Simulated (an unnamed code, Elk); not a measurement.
**Polarisability and absorbance of two-dimensional BiS (model structure)**

A sheet has no bulk dielectric constant, so the results for BiS (model structure) are given per area. The cell was made here by substitution or stacking, whether or not such a phase is known. The cell is first relaxed with the unnamed code.

Method: DFT, LDA, all-electron APW+lo, Dirac cores, scalar-relativistic bands, independent-particle optical response without local fields, in Elk 11.2.3 (patched build).

## (1) Starting point

The cell holds 4 atoms: 2 Bi and 2 S. Its edges and angles: a = 4.041 Å, b = 4.041 Å, c = 30.243 Å, α = 90.0°, β = 90.0°, γ = 87.2°. All Se replaced by S in a single layer of BiSe. Vacuum lies along c. The height across the vacuum is the one that the program set for its solve, not the one typed.

## (2) Relaxation

The structure was built or cut out here, so it is relaxed before any spectrum is computed.

This step: DFT, LDA, plane-wave PAW, default files, scalar-relativistic, relaxation (unnamed code).

Input file input.yaml:

```yaml
crystal:
  lattice:
    - [4.0410130486, 1.0e-10, 0.0]
    - [0.20037739, 4.0360420414, 0.0]
    - [0.0, 0.0, 19.3923721]
  atoms:
    - { symbol: Bi, position: [0.0, 0.0, 0.58306069] }
    - { symbol: Bi, position: [0.44455791, 0.44455791, 0.41693931] }
    - { symbol: S, position: [0.96915538, 0.96915538, 0.44557899] }
    - { symbol: S, position: [0.47540253, 0.47540253, 0.55442101] }
  periodic: [true, true, false]
kpoints:
  mp_grid: { grid: [6, 6, 1] }
scf:
  occupations: { method: fermi_dirac, width: 0.05 }
hamiltonian:
  xc: lda
output:
  forces: true
  stress: true
  write_density: true
  write_potential: true
  elf: true
  volumetric_format: npy
relax:
  f_tol: 0.02
  max_steps: 50
  cell: {}
```

Run with:

```
$ dft run input.yaml --threads 2 --pin off --max-ram 5120MiB --backend cpu --events-out ev --progress --plain --runs-dir out
```

Numbers of over 12 decimals in the logs are rounded to 6 here.

The program printed:

```text
Warning: crystal.periodic: the lattice vector that does not repeat stood 0.000° off the slab's normal, 19.392 Å along it as the deck builds it. The run solves the slab on a vector along the normal, 30.243 Å long, with every atom where it was (on the deck's vector they left 16.17 Å outside them, and the widest stretch free of ions among them is 2.11 Å). A fractional position that the run reports is one of the run's ce [...]
crystal.periodic: the lattice vector that does not repeat stood 0.000° off the slab's normal, 19.392 Å along it as the deck builds it. The run solves the slab on a vector along the normal, 30.243 Å long, with every atom where it was (on the deck's vector they left 16.17 Å outside them, and the widest stretch free of ions among them is 2.11 Å). A fractional position that the run reports is one of the run's cell, which [...]
Engine: dft, x86_64-unknown-linux-gnu
Pseudopotentials: kind: paw
Pseudopotential: Bi, paw, valence charge 15, recommended cutoff 420 eV (normal), Bi.paw
Pseudopotential: S, paw, valence charge 6, recommended cutoff 420 eV (normal), S.paw
Functional definition: SPW92
  exchange = slater_x
  correlation = pw_c
Crystal: 4 atoms, lattice volume = 493.254 Å³
Basis set: ecut = 420 eV, 9657 PW (Γ)
Bands: 26, of which v1, the nominal top of the filled ones, is band 21 counted from 1 (20 counted from 0)
Symmetry: 4 space group operations
Space group: C2/m (ITA 12), of the structure as read, at distance tolerance 7.9e-5 Å
k-points: 13 of 36
Non-local potential: Bi, projectors of the file, l = 0: 2, l = 1: 2, l = 2: 2, l = 3: 2
Non-local potential: S, projectors of the file, l = 0: 2, l = 1: 2, l = 2: 2
PAW form: soft (Blöchl's): semilocal exchange-correlation on the pseudo side does not see the compensation charge
PAW frozen core: Bi, regenerated for the run's functional, and the local potential with it (the file was generated under x = pbe(κ = 0.804, μ = 0.219515), c = pbe(β = 0.066725))
PAW frozen core: S, regenerated for the run's functional, and the local potential with it (the file was generated under x = pbe(κ = 0.804, μ = 0.219515), c = pbe(β = 0.066725))
PAW one-centre angular grid: Bi, 590 points (default); XC on 64 Gauss nodes
PAW one-centre angular grid: S, 110 points (default); XC on 64 Gauss nodes
Initial density: superposition of atomic densities (neutral atoms: chi_scale 0, normalization atom), corrected by the library's trained network
Initial wavefunctions: pseudopotential atomic-orbital guess
Functional: x = slater, c = lda
SCF iter   1: F=—  HF=-25910.646255 eV  |F-HF|=—  |Δ(HF+E_count)|=         —  Δρ=2.42e-3  dr2=4.59e-2  ethr=1.77e-3  ⟨swp⟩=17.0  Hψ=2718  notcnv=0
preconditioner: auto → LDOS  [insulator: Δε(μ)=0.145 eV  Ē_g=8.360 eV  σ=0.050 eV  W_gap=0.56  n_scr=52 (ndim 8)  ℏωp=7.8 eV  f_vac=0.744  D(μ)=1.70/eV (n_scr^D=6)  ε∞_Penn≈1.9  β→1.0]
SCF iter   2: F=—  HF=-25910.639497 eV  |F-HF|=—  |Δ(HF+E_count)|=   6.76e-3  Δρ=8.39e-4  dr2=4.60e-3  ethr=1.09e-4  ⟨swp⟩=4.2  Hψ=937  notcnv=0  defer=3
SCF iter   3: F=—  HF=-25910.638646 eV  |F-HF|=—  |Δ(HF+E_count)|=   8.51e-4  Δρ=3.68e-4  dr2=1.17e-3  ethr=1.09e-5  ⟨swp⟩=3.0  Hψ=741  notcnv=0  defer=3
SCF iter   4: F=—  HF=-25910.638337 eV  |F-HF|=—  |Δ(HF+E_count)|=   3.09e-4  Δρ=7.44e-5  dr2=3.47e-5  ethr=2.79e-6  ⟨swp⟩=3.2  Hψ=738  notcnv=0  defer=3
SCF iter   5: F=—  HF=-25910.638513 eV  |F-HF|=—  |Δ(HF+E_count)|=   1.76e-4  Δρ=1.96e-5  dr2=4.40e-6  ethr=8.26e-8  ⟨swp⟩=3.1  Hψ=755  notcnv=0  defer=3
SCF iter   6: F=—  HF=-25910.638513 eV  |F-HF|=—  |Δ(HF+E_count)|=   1.23e-7  Δρ=5.74e-6  dr2=1.97e-7  ethr=1.05e-8  ⟨swp⟩=3.4  Hψ=733  notcnv=0  defer=3
SCF iter   7: F=-25910.638513 eV  HF=-25910.638513 eV  |F-HF|=7.02e-10  |Δ(HF+E_count)|=   5.71e-8  Δρ=1.26e-6  dr2=1.29e-8  ethr=2.38e-10  ⟨swp⟩=15.2  Hψ=3653  notcnv=0
SCF 1 converged in 7 iterations: F = -25910.638513 eV  dr2 = 1.29e-8
  greatest PAW one-centre occupation: 0.990 electrons in one spin orbital (limit 2), on the Bi atom at site 1 (counted from 0), in its partial waves of l = 2
relax step   1: F+E_penalty+E_count = -25910.63851289 eV  Δ(F+E_penalty+E_count) = +0.000e0 eV  max|allowed force component| = 5.371e-1 eV/Å  Δτ_max = 0.0000 Å  P = -1.769 N/m  Ω = 493.254 Å³  fix = [c, alpha, beta]  reactions: c -0.000 N/m; alpha +0.000, beta +0.000 N/m/rad  (7 SCF iters, dr2 threshold 1.00e-7 eV, accepted)
Crystal: 4 atoms, lattice volume = 482.624 Å³
Basis set: ecut = 420 eV, 9477 PW (Γ)
Initial density: handed on by an earlier stage of this run
Initial wavefunctions: those handed on with the density
iter 1 solved again at ethr=2.66e-4 eV; its pass at ethr=3.10e-3 eV (dr2=1.12e-1 eV) is discarded
SCF iter   1: F=—  HF=-25910.757547 eV  |F-HF|=—  |Δ(HF+E_count)|=         —  Δρ=2.99e-3  dr2=1.11e-1  ethr=2.66e-4  ⟨swp⟩=2.4  Hψ=2874  notcnv=0
preconditioner: auto → LDOS  [metal: Δε(μ)=0.109 eV  Ē_g=8.646 eV  σ=0.050 eV  W_gap=0.42  n_scr=52 (ndim 8)  ℏωp=7.9 eV  f_vac=0.746  D(μ)=1.89/eV (n_scr^D=8)  β→1.0]
SCF iter   2: F=—  HF=-25910.739981 eV  |F-HF|=—  |Δ(HF+E_count)|=   1.76e-2  Δρ=1.80e-3  dr2=2.77e-2  ethr=2.63e-4  ⟨swp⟩=4.3  Hψ=764  notcnv=0
SCF iter   3: F=—  HF=-25910.734990 eV  |F-HF|=—  |Δ(HF+E_count)|=   4.99e-3  Δρ=7.18e-4  dr2=6.79e-3  ethr=6.59e-5  ⟨swp⟩=3.1  Hψ=830  notcnv=0
SCF iter   4: F=—  HF=-25910.733453 eV  |F-HF|=—  |Δ(HF+E_count)|=   1.54e-3  Δρ=1.78e-4  dr2=5.33e-4  ethr=1.62e-5  ⟨swp⟩=3.1  Hψ=757  notcnv=0
SCF iter   5: F=—  HF=-25910.733358 eV  |F-HF|=—  |Δ(HF+E_count)|=   9.46e-5  Δρ=4.62e-5  dr2=3.22e-5  ethr=1.27e-6  ⟨swp⟩=2.8  Hψ=524  notcnv=0
SCF iter   6: F=—  HF=-25910.733549 eV  |F-HF|=—  |Δ(HF+E_count)|=   1.91e-4  Δρ=1.17e-5  dr2=9.61e-7  ethr=7.66e-8  ⟨swp⟩=3.3  Hψ=734  notcnv=0
SCF iter   7: F=-25910.733549 eV  HF=-25910.733549 eV  |F-HF|=1.23e-7  |Δ(HF+E_count)|=   3.41e-7  Δρ=3.65e-6  dr2=5.66e-8  ethr=9.52e-10  ⟨swp⟩=17.5  Hψ=4057  notcnv=0
SCF 2 converged in 7 iterations: F = -25910.733549 eV  dr2 = 5.66e-8
relax step   2: F+E_penalty+E_count = -25910.73354903 eV  Δ(F+E_penalty+E_count) = -9.504e-2 eV  max|allowed force component| = 4.651e-1 eV/Å  Δτ_max = 0.1938 Å  P = -0.263 N/m  Ω = 482.624 Å³  energy of the carried Pulay correction = +3.224e-4 eV  fix = [c, alpha, beta]  reactions: c -0.000 N/m; alpha +0.000, beta +0.000 N/m/rad  (7 SCF iters, dr2 threshold 4.00e-7 eV, accepted)
Crystal: 4 atoms, lattice volume = 477.705 Å³
Basis set: ecut = 420 eV, 9369 PW (Γ)
iter 1 solved again at ethr=5.31e-5 eV; its pass at ethr=3.10e-3 eV (dr2=2.23e-2 eV) is discarded
[...]
relax step   3: F+E_penalty+E_count = -25910.81448656 eV  Δ(F+E_penalty+E_count) = -8.094e-2 eV  max|allowed force component| = 6.033e-2 eV/Å  Δτ_max = 0.1107 Å  P = -1.171 N/m  Ω = 477.705 Å³  energy of the carried Pulay correction = +4.740e-4 eV  fix = [c, alpha, beta]  reactions: c -0.000 N/m; alpha -0.000, beta -0.000 N/m/rad  (6 SCF iters, dr2 threshold 4.00e-7 eV, accepted)
[...]
relax step   4: F+E_penalty+E_count = -25910.83256508 eV  Δ(F+E_penalty+E_count) = -1.808e-2 eV  max|allowed force component| = 7.766e-2 eV/Å  Δτ_max = 0.0445 Å  P = -0.085 N/m  Ω = 465.432 Å³  energy of the carried Pulay correction = +8.590e-4 eV  fix = [c, alpha, beta]  reactions: c -0.000 N/m; alpha -0.000, beta -0.000 N/m/rad  (5 SCF iters, dr2 threshold 4.00e-7 eV, accepted)
[...]
relax step   5: F+E_penalty+E_count = -25910.83675286 eV  Δ(F+E_penalty+E_count) = -4.188e-3 eV  max|allowed force component| = 2.707e-2 eV/Å  Δτ_max = 0.0359 Å  P = -0.053 N/m  Ω = 464.496 Å³  energy of the carried Pulay correction = +8.888e-4 eV  fix = [c, alpha, beta]  reactions: c -0.000 N/m; alpha -0.000, beta -0.000 N/m/rad  (5 SCF iters, dr2 threshold 3.77e-7 eV, accepted)
[...]
relax step   6: F+E_penalty+E_count = -25910.83714936 eV  Δ(F+E_penalty+E_count) = -3.965e-4 eV  max|allowed force component| = 7.568e-3 eV/Å  Δτ_max = 0.0110 Å  P = +0.019 N/m  Ω = 464.898 Å³  energy of the carried Pulay correction = +8.760e-4 eV  fix = [c, alpha, beta]  reactions: c +0.000 N/m; alpha -0.000, beta -0.000 N/m/rad  (5 SCF iters, dr2 threshold 4.58e-8 eV, accepted)
[...]
relax step   7: F+E_penalty+E_count = -25910.83698118 eV  Δ(F+E_penalty+E_count) = +1.682e-4 eV  max|allowed force component| = 1.479e-2 eV/Å  Δτ_max = 0.0052 Å  P = -0.037 N/m  Ω = 465.204 Å³  energy of the carried Pulay correction = +8.662e-4 eV  fix = [c, alpha, beta]  (6 SCF iters, dr2 threshold 2.95e-8 eV, rejected (line search))
[...]
relax step   8: F+E_penalty+E_count = -25910.83746998 eV  Δ(F+E_penalty+E_count) = -3.206e-4 eV  max|allowed force component| = 4.568e-3 eV/Å  Δτ_max = 0.0090 Å  P = -0.003 N/m  Ω = 465.002 Å³  energy of the carried Pulay correction = +8.726e-4 eV  fix = [c, alpha, beta]  reactions: c -0.000 N/m; alpha -0.000, beta -0.000 N/m/rad  (8 SCF iters, accepted)
Initial wavefunctions: pseudopotential atomic-orbital guess (no wavefunctions were taken with the density)
iter 1 solved again at ethr=1.88e-7 eV; its pass at ethr=3.10e-3 eV (dr2=7.91e-5 eV) is discarded
SCF iter   1: F=—  HF=-25910.836427 eV  |F-HF|=—  |Δ(HF+E_count)|=         —  Δρ=3.13e-5  dr2=7.66e-7  ethr=1.88e-7  ⟨swp⟩=6.4  Hψ=4432  notcnv=0
preconditioner: auto → LDOS  [insulator: Δε(μ)=0.295 eV  Ē_g=8.641 eV  σ=0.050 eV  W_gap=0.81  n_scr=52 (ndim 8)  ℏωp=8.1 eV  f_vac=0.738  D(μ)=1.10/eV (n_scr^D=6)  ε∞_Penn≈1.9  β→1.0]
SCF iter   2: F=—  HF=-25910.836615 eV  |F-HF|=—  |Δ(HF+E_count)|=   1.88e-4  Δρ=5.10e-6  dr2=8.13e-8  ethr=1.82e-9  ⟨swp⟩=3.4  Hψ=874  notcnv=0
SCF iter   3: F=—  HF=-25910.836615 eV  |F-HF|=—  |Δ(HF+E_count)|=   3.44e-8  Δρ=1.80e-6  dr2=1.46e-8  ethr=1.94e-10  ⟨swp⟩=3.2  Hψ=727  notcnv=0
SCF iter   4: F=—  HF=-25910.836615 eV  |F-HF|=—  |Δ(HF+E_count)|=   6.69e-9  Δρ=3.71e-7  dr2=5.41e-10  ethr=3.47e-11  ⟨swp⟩=2.9  Hψ=740  notcnv=0
SCF iter   5: F=—  HF=-25910.836615 eV  |F-HF|=—  |Δ(HF+E_count)|=  4.58e-10  Δρ=7.05e-8  dr2=2.85e-11  ethr=1.29e-12  ⟨swp⟩=3.9  Hψ=933  notcnv=0
SCF iter   6: F=-25910.836615 eV  HF=-25910.836615 eV  |F-HF|=2.55e-11  |Δ(HF+E_count)|=  4.73e-11  Δρ=1.86e-8  dr2=3.05e-12  ethr=1.00e-12  ⟨swp⟩=15.0  Hψ=2690  notcnv=0
SCF 9 converged in 6 iterations: F = -25910.836615 eV  dr2 = 3.05e-12
relax step   9: F+E_penalty+E_count = -25910.83661457 eV  Δ(F+E_penalty+E_count) = +8.554e-4 eV  max|allowed force component| = 4.679e-3 eV/Å  Δτ_max = 0.0000 Å  P = -0.003 N/m  Ω = 465.002 Å³  fix = [c, alpha, beta]  reactions: c -0.000 N/m; alpha -0.000, beta -0.000 N/m/rad  stress off target by 2.52e-2 N/m on what of the cell is left free  SCF on the basis re-selected at this cell (its energy is not comparable with the rows above)  (6 SCF iters)
basis re-selected at this cell: Δ(F+E_penalty+E_count) = +8.554e-4 eV, ΔP = -0.001 N/m vs the last step (what re-selecting the basis moved, of the pressure what is left beyond the Pulay correction that the steps carried, after the strain that the cell walked since its last selection, with what the two solves' SCF thresholds leave and, on support functions, any second-order correction that the steps lacked; it is no measure of the basis error at this ecutwfc). The dense FFT grid was sized anew with the basis: this SCF ran on 27×27×216 points, the steps before it on 30×30×216, so part of this shift can come from that change (see relax.cell in the input reference). [rest of the remark cut]
WARN: The output density's exchange-correlation potential varies sharply where the density is thin. Do not read a vacuum level from v_tot or v_xc, or from such a field of the output density. On a cell that repeats whose density bears no net charge and no dipole along the vacuum's axis use v_es (v_loc + v_h of the components); under efield.dipole_correction with no amplitude use v_es + v_field, which holds any externa [...]
SCF converged after 6 iterations
Free energy (F): -25910.836615 eV
Harris-Foulkes:  -25910.836615 eV  (|F-HF|=2.55e-11)
Internal energy: -25910.825734 eV  (E = F + TS)
E sigma→0 (E₀):  -25910.831175 eV
Entropy (-TS):   -0.010880 eV (-2.720 meV/atom)
Fermi energy:    -4.263748 eV
--- Per-component energies (eV) ---
  E_band       = -792.225322
  E_kinetic    = 818.736809
  E_local      = -62247.829942  (includes V_loc(G=0)·N_el)
  E_nonlocal   = 1190.033217
  E_hartree    = 30250.386612
  E_xc         = -493.854857
  E_vxc        = -464.980315  (∫ρ·V_xc dr)
  E_paw        = -21842.748292  (= ΣΔE_a)
  E_vpaw       = -588.957067  (= ΣTr[D̂ρ^β])
  E_aug_tail   = -0.001043  (compensation charges beyond the density's cutoff)
  E_ewald      = 26414.155135
  E_core_change = 0.296625  (= ΣΔE_core)
  E_smearing   = -0.010880  (= −TS)
  E_closure    = -0.000000  (closes the sum)
  Σ components = -25910.836615   (vs F -25910.836615, Δ=0.00e0)
--- Forces (eV/Å), atoms counted from 1 ---
  atom   1  Bi     0.00069932     0.00066547     0.00467921
  atom   2  Bi    -0.00069932    -0.00066547    -0.00467921
  atom   3  S      0.00116350     0.00110717    -0.00420177
  atom   4  S     -0.00116350    -0.00110717     0.00420177
  max |Σ_I F_I| component: 8.67e-19 eV/Å
--- 2D stress c σ (N/m, compression-positive) ---
       -0.004539      -0.021698       0.000000
       -0.021698      -0.002384       0.000000
        0.000000       0.000000      -0.000000
  P = ½ c Tr σ = -0.0035 N/m
--- Band table (eV; the first three rows and the last of 13) ---
  k-point 0: bands = [... 17 lower, -7.9951, -7.9404, -6.0417, -5.3640, -2.5284, -1.7086, -0.8063, -0.4218, ... 1 higher]
  k-point 1: bands = [... 17 lower, -7.7288, -7.3035, -6.1757, -5.2455, -2.8320, -1.9926, -1.8787, -1.4212, ... 1 higher]
  k-point 2: bands = [... 17 lower, -7.1632, -7.0145, -6.2656, -4.4899, -4.3780, -3.3272, -2.9448, -2.4850, ... 1 higher]
  k-point 12: bands = [... 17 lower, -9.9410, -7.6407, -7.6316, -3.1267, -3.1221, -1.6780, -1.6706, -0.9639, ... 1 higher]
  the weakly bound empty levels are not read free of the cell's end (no_gap_told)
--- Relaxed structure (8 steps of the walk, 7 accepted, 1 SCFs on fresh bases) ---
  F+E_penalty+E_count = -25910.83661457 eV   max|allowed force component| = 4.679e-3 eV/Å   (the final SCF, on the basis selected at the relaxed cell)
  cell:  # Å, volume = 465.0024 Å³
    - [3.920391, -0.081219, 0]
    - [0.113277, 3.919596, 0]
    - [0, 0, 30.242975]
  atoms:
    - { symbol: Bi, position: [-0.017799, -0.017799, 0.375641] }
    - { symbol: Bi, position: [0.462357, 0.462357, 0.265579] }
    - { symbol: S, position: [0.985332, 0.985332, 0.280823] }
    - { symbol: S, position: [0.459226, 0.459226, 0.360396] }
```

The job ended after 75 s (2 threads of Intel Xeon Platinum 8259CL at 2.50GHz (Skylake/Cascade Lake), shared host; peak memory 0.7 GiB; 2.4 min of CPU time).

With the open boundary the program solves in a cell lengthened to 30.2 Å along the normal; volumes below are of that cell.

Step by step:

| step | energy less that of the first step (eV) | largest force component (eV/Å) | volume (Å³) |
| --- | --- | --- | --- |
| 1 | 0.0000 | 0.5371 | 493.25 |
| 2 | -0.0950 | 0.4651 | 482.62 |
| 3 | -0.1760 | 0.0603 | 477.71 |
| 4 | -0.1941 | 0.0777 | 465.43 |
| 5 | -0.1982 | 0.0271 | 464.50 |
| 6 | -0.1986 | 0.0076 | 464.90 |
| 7 | -0.1985 | 0.0148 | 465.20 |
| 8 | -0.1990 | 0.0046 | 465.00 |
| 9* | -0.1981 | 0.0047 | 465.00 |

Relaxation steps marked * repeat the geometry before them on a plane-wave basis chosen anew for their cell, so energy and pressure can jump there. Relaxation step 7 was tried and not accepted.

Forces are held to the 4 operations that the run works with; a distortion that breaks them can't arise in this run.

| cell as run | before | after | change |
| --- | --- | --- | --- |
| a (Å) | 4.041 | 3.921 | -3.0 % |
| b (Å) | 4.041 | 3.921 | -3.0 % |
| γ (°) | 87.16 | 89.53 | +2.7 % |

The atoms that moved most (Å, along periodic axes as changes of fractional coordinates times the final cell, across vacuum about the mean position):

| atom | dx | dy | dz | length |
| --- | --- | --- | --- | --- |
| S3 | 0.065 | 0.062 | -0.148 | 0.173 |
| S4 | -0.065 | -0.062 | 0.148 | 0.173 |
| Bi2 | 0.072 | 0.068 | -0.054 | 0.113 |
| Bi1 | -0.072 | -0.068 | 0.054 | 0.113 |

The relaxed structure:

```cif
data_structure
_symmetry_space_group_name_H-M 'P 1'
_symmetry_Int_Tables_number 1
_cell_length_a 3.9212
_cell_length_b 3.9212
_cell_length_c 30.2430
_cell_angle_alpha 90.000
_cell_angle_beta 90.000
_cell_angle_gamma 89.531
_cell_volume 465.00
loop_
_atom_site_label
_atom_site_type_symbol
_atom_site_fract_x
_atom_site_fract_y
_atom_site_fract_z
_atom_site_occupancy
Bi1 Bi 0.98220 0.98220 0.37564 1
Bi2 Bi 0.46236 0.46236 0.26558 1
S3 S 0.98533 0.98533 0.28082 1
S4 S 0.45923 0.45923 0.36040 1
```

The relaxation ends with a largest force component of 0.0047 eV/Å.

[end of part 1 of 2]

[Machine, clock and banner lines and Python warnings are left out of the logs.]

[Logs are printed without paths, hosts, clocks, repeated set-up lines and the standing remarks that a program may print on its own settings, such as how far it seeks lower states.]

[Hosts, paths, dates, database ids (printed as entryN), source tags and the programs' standing remarks are cut or masked in the printed files.]
